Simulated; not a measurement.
# Charge state +3 of V_N in GaN (P6_3mc), part 2 of 2

Wanted: the geometry of V_N at charge +3 in GaN (P6_3mc), and the states that it brings. We take a cell of 72 host atoms with 1 N taken out.

Plane-wave PAW DFT, r2SCAN; relaxation and single points of a defect supercell at fixed charge in a uniform background.

So far: The starting structure; Relaxing the atoms, r2SCAN.

## 2. Relaxing the atoms, r2SCAN (continued)

Level of this step: plane-wave PAW DFT, r2SCAN; relaxation of all atoms of a defect supercell at fixed charge in a uniform background; PAW set soft_1.

Relaxation path:

| step | energy less that of the first step (eV) | largest force component (eV/Å) |
| --- | --- | --- |
| 1 | 0.0000 | 1.4914 |
| 2 | -1.5977 | 1.5201 |
| 3 | -3.2219 | 1.1803 |
| 4 | -3.6201 | 0.2863 |
| 5 | -3.6412 | 0.0640 |
| 6 | -3.6434 | 0.0252 |
| 7 | -3.6439 | 0.0048 |

The atoms that moved most (Å, from the sites as typed, ahead of the random displacement, the mean shift of all atoms taken out):

| atom | dx | dy | dz | length |
| --- | --- | --- | --- | --- |
| Ga33 | 0.003 | -0.002 | -0.451 | 0.451 |
| Ga34 | -0.305 | 0.176 | 0.133 | 0.376 |
| Ga57 | 0.301 | 0.177 | 0.132 | 0.373 |
| Ga26 | -0.003 | -0.349 | 0.132 | 0.373 |
| Ga37 | -0.036 | 0.021 | -0.053 | 0.068 |
| Ga30 | -0.003 | -0.038 | -0.054 | 0.066 |
| Ga61 | 0.031 | 0.022 | -0.054 | 0.066 |
| Ga60 | 0.031 | -0.025 | 0.030 | 0.050 |

The largest force component ends at 0.0048 eV/Å, within the tolerance of 0.02 eV/Å. The energy fell by 3.64 eV, counted from the randomly displaced start.

The atoms nearest to the centre after the run:

| atom | distance (Å) |
| --- | --- |
| Ga26 | 2.316 |
| Ga57 | 2.318 |
| Ga34 | 2.320 |
| Ga33 | 2.409 |
| N27 | 3.173 |
| N58 | 3.174 |
| N3 | 3.176 |
| N66 | 3.179 |
| N11 | 3.179 |
| N42 | 3.180 |
| N39 | 3.188 |
| N32 | 3.190 |
| N63 | 3.191 |
| N35 | 3.193 |
| N28 | 3.197 |
| N59 | 3.198 |

## 3. Levels and charges at this geometry

The relaxed structure is kept and the sampling changed to a 2×2×2 shifted mesh. This run also reports how far each state near the gap is spread.

The sampling is now a 2×2×2 shifted mesh.

File qp3.point/input.yaml:

```yaml
crystal:
  checkpoint: "../qp3.relax.run"
  host: checkpoint
total_charge: 3
basis:
  ecutwfc: 500
  xc_grid: 2
hamiltonian:
  xc: r2scan
  pseudopotentials: { kind: paw, paw: { folder: soft_1 } }
kpoints:
  mp_grid: { grid: [2, 2, 2], shift: [0.5, 0.5, 0.5] }
scf:
  occupations: { method: fermi_dirac, width: 0.01 }
  max_iter: 100
output:
  forces: true
  eigenvalues: true
  charged_corrections:
    epsilon: [5.83, 5.83, 6.02]
    static_epsilon: [10.1, 10.1, 11.19]
    defect_position: [0.555556, 0.444444, 0.437947]
  eigenstates: { localisation: true }
  populations: true
  band_densities: [{ bands: [v1, v1] }, { bands: [c1, c1] }]
  write_density: true
  write_potential: true
  volumetric_format: npy
checkpoint:
  read: "../qp3.relax.run"
  write: "../qp3.point.run"
  compress: false
  write_wavefunctions: false
  write_every: 100000
```

Run with:

```
$ dft run input.yaml --threads 8 --pin off --max-ram 15073MiB --backend cpu --events-out ev --progress --plain --runs-dir out
```

Numbers of over 12 decimals in the logs are rounded to 6 here.

What it wrote:

```text
[...]
crystal.checkpoint: the structure is that of <dir>, a `relax` run, at its step 7: its result, under r2scan at a charge of 3 e; 71 atoms read, 0 with a starting moment; crystal.structure_sha256 for this input is
[...]
Crystal: 71 atoms, lattice volume = 818.845 Å³
Basis set: ecut = 500 eV, 20899 PW (Γ), exchange–correlation on 144×144×160 points (8 copies of the dense FFT grid, shifted against one another)
Bands: 391, of which v1, the nominal top of the filled ones, is band 320 counted from 1 (319 counted from 0)
Symmetry: 1 space group operations
[...]
k-points: 4 of 8 (time reversal used)
[...]
Stability of the state it starts from, as read at its close in the unpolarized treatment: not read negative (Ritz values of 1 − χ₀K, real part plus size of imaginary part, from 1.1 to 1.3, by its mixing steps under no symmetry)
[...]
SCF iter   8: F=-149992.702005 eV  HF=-149992.702005 eV  |F-HF|=1.72e-9  |Δ(HF+E_count)|=   1.46e-8  Δρ=1.08e-6  dr2=1.14e-8  dr2_τ=7.25e-10  ethr=1.56e-11  ⟨swp⟩=6.2  Hψ=7981  notcnv=0
SCF 1 converged in 8 iterations: F = -149992.702005 eV  dr2 = 1.14e-8
[...]
SCF converged after 8 iterations
Free energy (F): -149992.702005 eV
[...]
Internal energy: -149992.702005 eV  (E = F + TS)
E sigma→0 (E₀):  -149992.702005 eV
Fermi energy:    9.967778 eV
[...]
--- Forces (eV/Å), atoms counted from 1 ---
  atom   1  Ga    -0.00954620    -0.00155429     0.01138287
  atom   2  Ga     0.01292647    -0.01364688     0.00425885
  atom   3  N      0.01924711    -0.02759766     0.01274391
  [... 7 atoms left out ...]
  atom  11  N      0.02476141     0.04048260     0.00098148
  [... 14 atoms left out ...]
  atom  26  Ga    -0.00273453     0.01370211    -0.00894704
  atom  27  N      0.00864580    -0.02279656    -0.00142010
  [... 5 atoms left out ...]
  atom  33  Ga     0.00841570    -0.00536631     0.00640842
  atom  34  Ga     0.00709857    -0.01155231    -0.01825364
  [... 7 atoms left out ...]
  atom  42  N     -0.01668469    -0.03542373    -0.00539727
  [... 14 atoms left out ...]
  atom  57  Ga    -0.01131138    -0.00777246    -0.00965138
  atom  58  N      0.02586275     0.01382974    -0.00766538
  [... 7 atoms left out ...]
  atom  66  N      0.03236948    -0.00528264     0.00821766
  [... 5 atoms left out ...]
  max |Σ_I F_I| component: 5.46e-3 eV/Å
[...]
F Makov-Payne    = n/a  (the rows are of the electrons' constant alone; dft place-levels tells what screens the charge)
[...]
--- Band table (eV) ---
[...]
[... further k-points left out ...]
--- Löwdin populations: 71 sites ---
  site symbol       q [e]
     0     Ga     12.1075
     1     Ga     12.1069
     2      N      5.7820
  [... 7 atoms left out ...]
    10      N      5.7824
  [... 14 atoms left out ...]
    25     Ga     12.1088
    26      N      5.7826
  [... 5 atoms left out ...]
    32     Ga     12.1074
    33     Ga     12.1082
  [... 7 atoms left out ...]
    41      N      5.7825
  [... 14 atoms left out ...]
    56     Ga     12.1088
    57      N      5.7826
  [... 7 atoms left out ...]
    65      N      5.7820
  [... 5 atoms left out ...]
  spilling = 0.001687 (of n_electrons = 640.000000)
--- Band densities, each state counted as filled ---
  window                                       electrons  max residual (eV)  cut levels
  bands: [v1, v1]                               2.000000             1.8e-9           0
  bands: [c1, c1]                               2.000000             9.2e-5           0
```

Run time: 86 s. Hardware: 8 threads of Arm Neoverse V2, shared host; peak memory 7.1 GiB; 11 min of CPU time.

Reading the cycles: dr2 is the Hartree energy of the density residual (eV), the measure of convergence; HF is the Harris–Foulkes estimate of the energy, which meets the free energy F at convergence.

Under r2SCAN at a 2×2×2 shifted mesh the largest force component on this structure is 0.04 eV/Å.

From eigenstates.tsv, first k-point; energies on the run's zero. The participation number counts the atoms that a state is spread over, of 71; bands count from 0.

| spin | band | energy (eV) | occupation | participation | largest share on | share |
| --- | --- | --- | --- | --- | --- | --- |
| both | 314 | 8.635 | 2.00 | 36.4 | N4 | 0.06 |
| both | 315 | 8.738 | 2.00 | 40.1 | N46 | 0.05 |
| both | 316 | 8.750 | 2.00 | 38.2 | N62 | 0.06 |
| both | 317 | 8.813 | 2.00 | 36.5 | N12 | 0.05 |
| both | 318 | 9.001 | 2.00 | 40.9 | N50 | 0.04 |
| both | 319 | 9.079 | 2.00 | 35.2 | N23 | 0.06 |
| both | 320 | 10.907 | 0.00 | 11.8 | Ga34 | 0.16 |
| both | 321 | 12.877 | 0.00 | 19.7 | Ga57 | 0.14 |
| both | 322 | 13.263 | 0.00 | 25.7 | Ga34 | 0.10 |
| both | 323 | 13.352 | 0.00 | 17.7 | Ga34 | 0.16 |
| both | 324 | 13.507 | 0.00 | 19.8 | Ga33 | 0.16 |

Under r2SCAN at the first k-point of a 2×2×2 shifted mesh, the highest filled state is spread over 35 of 71 atoms, and the lowest empty one, 1.83 eV above it, is spread over 12 of 71 atoms.

Löwdin populations of the atoms near the centre, and their excess over far atoms of the same element, which can also hold differences between inequivalent host sites (the log counts sites from 0):

| atom | distance from the centre (Å) | electrons | excess |
| --- | --- | --- | --- |
| Ga26 | 2.32 | 12.109 | -0.010 |
| Ga57 | 2.32 | 12.109 | -0.010 |
| Ga34 | 2.32 | 12.108 | -0.011 |
| Ga33 | 2.41 | 12.107 | -0.012 |
| N27 | 3.17 | 5.783 | -0.016 |
| N58 | 3.17 | 5.783 | -0.016 |
| N3 | 3.18 | 5.782 | -0.016 |
| N66 | 3.18 | 5.782 | -0.016 |

Smooth density of the highest filled band in the ac plane at fractional y = 0.444, through the centre, with atoms of Ga and N within 0.45 Å of it.

Values in units of 1e-2 Å⁻³, 13 rows by 16 columns, each cell a mean:
```
0.2 0.2 1.8 3.5 2.9 0.5 0.1 0.6 2.5 2.2 0.7 0.1 0.4 2.9 3.3 2.1
0.1 0.1 0.5 0.5 0.7 0.2 0.0 0.2 0.5 0.4 0.2 0.0 0.2 0.7 0.5 0.6
0.0 0.0 0.0 0.3 0.1 0.0 0.0 0.0 0.1 0.1 0.0 0.0 0.0 0.1 0.3 0.0
0.3 0.4 0.1 0.6 0.1 0.2 0.3 0.1 0.2 0.2 0.1 0.2 0.2 0.1 0.6 0.1
0.3 0.3 0.1 0.0 0.0 0.1 0.2 0.1 0.0 0.0 0.1 0.2 0.2 0.0 0.0 0.1
0.0 0.0 0.0 0.0 0.0 0.0 0.0 0.0 0.0 0.0 0.0 0.0 0.0 0.0 0.0 0.0
0.0 0.0 0.1 0.1 0.1 0.0 0.0 0.0 0.0 0.0 0.0 0.0 0.0 0.1 0.1 0.1
0.0 0.0 0.1 0.3 0.2 0.0 0.0 0.0 0.0 0.0 0.0 0.0 0.0 0.2 0.3 0.1
0.0 0.0 0.0 0.0 0.0 0.0 0.0 0.0 0.0 0.0 0.0 0.0 0.0 0.0 0.0 0.0
0.2 0.2 0.1 0.7 0.2 0.1 0.1 0.0 0.1 0.1 0.0 0.1 0.1 0.2 0.7 0.1
0.5 0.5 0.2 0.1 0.0 0.3 0.4 0.1 0.2 0.3 0.1 0.3 0.3 0.1 0.1 0.1
0.1 0.1 0.0 0.0 0.0 0.0 0.1 0.0 0.0 0.0 0.0 0.1 0.0 0.0 0.0 0.0
0.1 0.1 0.2 0.1 0.2 0.1 0.0 0.1 0.1 0.1 0.1 0.0 0.1 0.2 0.1 0.2
```
Columns run along a (9.5 Å), rows up along c (10.4 Å). Atoms in or near the plane, at fractional coordinates: Ga at (0.22, 0.25), N at (0.22, 0.44), Ga at (0.22, 0.75), N at (0.22, 0.94), Ga at (0.56, 0.21), Ga at (0.56, 0.75), N at (0.56, 0.94), Ga at (0.89, 0.25), N at (0.89, 0.44), Ga at (0.89, 0.75), N at (0.89, 0.94).

Smooth density of the lowest empty band in the ac plane at fractional y = 0.444, through the centre, with atoms of Ga and N within 0.45 Å of it.

Ten steps, logarithmic in the rise over the least value, from '_' (-0.24 × 1e-2 Å⁻³) to '@' (8.10 × 1e-2 Å⁻³), each cell a mean:
```
----------==++==--::::::::::------::::::::----==++==--
::::::----==++++----::::::--------::::::::--==++++----
--::::----==++==--::::::::::------::::::::----==++==--
--::::------------------::::----::::::----------------
::::::------------------::----------::----------------
::::::::----==--------------::__::--------------==--::
--------::--------------====--::--==----------------::
::----::::::----::----====----------====----------::::
::::::::::::::::::--------------------------::::::::::
--------::::::--::----==++**********++==----::--::::--
--==--------------==**##%%%%%%%%%%%%##**++------------
==========--====--++##%%@@@@@@@@@@@@@@%%**======--====
++++++**######%%++++##%%@@@@@@@@@@@@@@%%**==**%%**##**
++++++**%%%%%%@@**==**%%@@@@@@@@@@@@%%##**==##@@%%%%##
++====++**++++**==--++##%%@@@@@@@@%%%%**++--++**==**++
--------------------==**##%%@@@@%%%%##++==------------
----------------------==**##%%%%%%##++==--::----------
::::::::::--------------==++******++----------------::
::----::::------------------**##++------------------::
------::::::::::::----------**##==--------::::::::::::
::::::::::::::------------==++++====------------::::::
::::::::::::----------::----======----------------::::
--::::------------------::----------::----------------
----------------::------::::----::::::----::----------
```
Columns run along a (9.5 Å), rows up along c (10.4 Å). Atoms in or near the plane, at fractional coordinates: Ga at (0.22, 0.25), N at (0.22, 0.44), Ga at (0.22, 0.75), N at (0.22, 0.94), Ga at (0.56, 0.21), Ga at (0.56, 0.75), N at (0.56, 0.94), Ga at (0.89, 0.25), N at (0.89, 0.44), Ga at (0.89, 0.75), N at (0.89, 0.94).

Valence density in the ac plane at fractional y = 0.444, through the centre, with atoms of Ga and N within 0.45 Å of it. It is the smooth field of the valence electrons, not physical close to the nuclei.

Values in e/Å³, 13 rows by 16 columns, each cell a mean:
```
 0  0  1  3  2  0  0  1  3  3  1  0  0  2  3  1
 0  0  1  2  1  0  0  0  1  1  0  0  0  1  2  1
 0  0  1  9  2  0  0  0  5  6  0  0  0  2  9  1
 0  0  1 16  4  0  0  1  9 12  1  0  0  3 16  2
 0  0  0  0  0  0  0  0  0  0  0  0  0  0  0  0
 0  0  0  0  0  0  0  0  0  0  0  0  0  0  0  0
 0  0  1  2  1  0  0  0  0  0  0  0  0  1  2  1
 0  0  1  3  2  0  0  0  0  0  0  0  0  2  3  1
 0  0  0  1  1  0  0  0  0  0  0  0  0  0  1  0
 0  0  1 21  6  0  0  0  3  4  0  0  0  4 22  2
 0  0  1  3  1  0  0  1 11 13  1  0  0  1  3  1
 0  0  0  0  0  0  0  0  0  0  0  0  0  0  0  0
 0  0  0  1  0  0  0  0  0  1  0  0  0  0  1  0
```
Columns run along a (9.5 Å), rows up along c (10.4 Å). Atoms in or near the plane, at fractional coordinates: Ga at (0.22, 0.25), N at (0.22, 0.44), Ga at (0.22, 0.75), N at (0.22, 0.94), Ga at (0.56, 0.21), Ga at (0.56, 0.75), N at (0.56, 0.94), Ga at (0.89, 0.25), N at (0.89, 0.44), Ga at (0.89, 0.75), N at (0.89, 0.94).

From the caveats of place-levels on the r2SCAN run of this state at a 2×2×2 shifted mesh, each cut to its opening words:

- charge +3: it parts from the run at its places by a charge that spreads by about 1.5 Å along one vector (1.4 Å or more is wide), by its potential at epsilon [5.83, 5.83, [...]
- charge +3: its alignment with the host at atomic sites is doubtful: the mean over the far sites moves by -0.1252 eV from their farther parts to their nearer, more than [...]
- charge +3: its displacements don't fall off away from the defect: farther atoms stand 0.012 Å off the host's places

## 4. Summary of results

```yaml
charge: +3
total_moment: none, the run has no spin polarisation
energy_gained_in_the_first_finished_relaxation_of_this_state_as_set_up: 3.64 eV, from the randomly displaced start
largest_displacement_from_the_ideal_sites: 0.45 Å
atoms_nearest_to_the_centre: Ga 2.32, Ga 2.32, Ga 2.32, Ga 2.41, N 3.17, N 3.17, N 3.18, N 3.18, N 3.18, N 3.18, N 3.19, N 3.19, N 3.19, N 3.19 Å
highest_filled_state_at_the_first_k_point: spread over 35 of 71 atoms
lowest_empty_state_at_the_first_k_point: 1.83 eV above it, spread over 12 of 71 atoms
```

What this shows: At charge +3 the cell relaxes by 3.64 eV from its start (a figure that depends in part on that start) in its first finished relaxation; after the last one (r2SCAN) atoms stand up to 0.45 Å from the ideal sites; at the first k-point the highest filled state is spread over 35 of 71 atoms and the lowest empty one lies 1.83 eV above it. place-levels (r2SCAN) holds charge +3 at 0 μB, and puts (+3/+2) at -0.23 eV above the valence top, with a gap of 2.35 eV. The energy fell by 3.644 eV from the randomly displaced start; against the sites as typed, Ga33 ends farthest off, by 0.45 Å, once the mean shift is taken out. Against a neutral run at the same places, place-levels reads the difference in charge as wide (1.47 Å where it is widest against the cell, wide from 1.43 Å); the carrier so read can be that of either run. Keep in mind: r2SCAN makes the gap too small and tends to spread out bound carriers.

[Logs are printed without paths, hosts, clocks, repeated set-up lines and the standing remarks that a program may print on its own settings, such as how far it seeks lower states.]

[Hosts, paths, dates, database ids (printed as entryN), source tags and the programs' standing remarks are cut or masked in the printed files.]

[A defect's name tells the site on which it was built; relaxed atoms can leave that site.]

[For some hosts the program warned that the k-mesh of the response run may be too coarse for force constants and the static dielectric constant; such warnings are not shown here.]
